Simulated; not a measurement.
```
TaC (Fm-3m): relaxing the cell for a phonon run
1.0
     0.00000    2.21976    2.21976
     2.21976    0.00000    2.21976
     2.21976    2.21976    0.00000
Ta C
1 1
Direct
  0.00000 0.00000 0.00000
  0.50000 0.50000 0.50000
# method: DFT PBEsol, scalar-relativistic, plane waves, PAW; PAW set soft_1
# program: unnamed code
# settings of one run: cutoff 420 eV, 16×16×16 k-mesh, Methfessel-Paxton occupations, smearing width 0.2 eV, PAW set soft 1
# cost: 3 runs, 11 s in all on 4 threads of Intel Xeon Platinum 8375C at 2.90GHz (Ice Lake), shared host (the runs of this entry)
# notes: The database entry behind the starting cell differs from later determinations by our own check (0.1 to 0.3 % short, probably kX units). The runs are without spin polarisation, although the cell has an odd electron count. Spin-orbit coupling is left out, which can matter for the heavy elements here. The PAW files were made for PBE and serve the other functionals too.
# space group after relaxation (within 0.01 Å): Fm-3m
# lattice constant a: 4.440 Å
# lattice constant b: 4.440 Å
# lattice constant c: 4.440 Å
# volume per atom: 10.9 Å³
```

[Logs are printed without paths, hosts, clocks, repeated set-up lines and the standing remarks that a program may print on its own settings, such as how far it seeks lower states.]

[Hosts, paths, dates, database ids (printed as entryN), source tags and the programs' standing remarks are cut or masked in the printed files.]
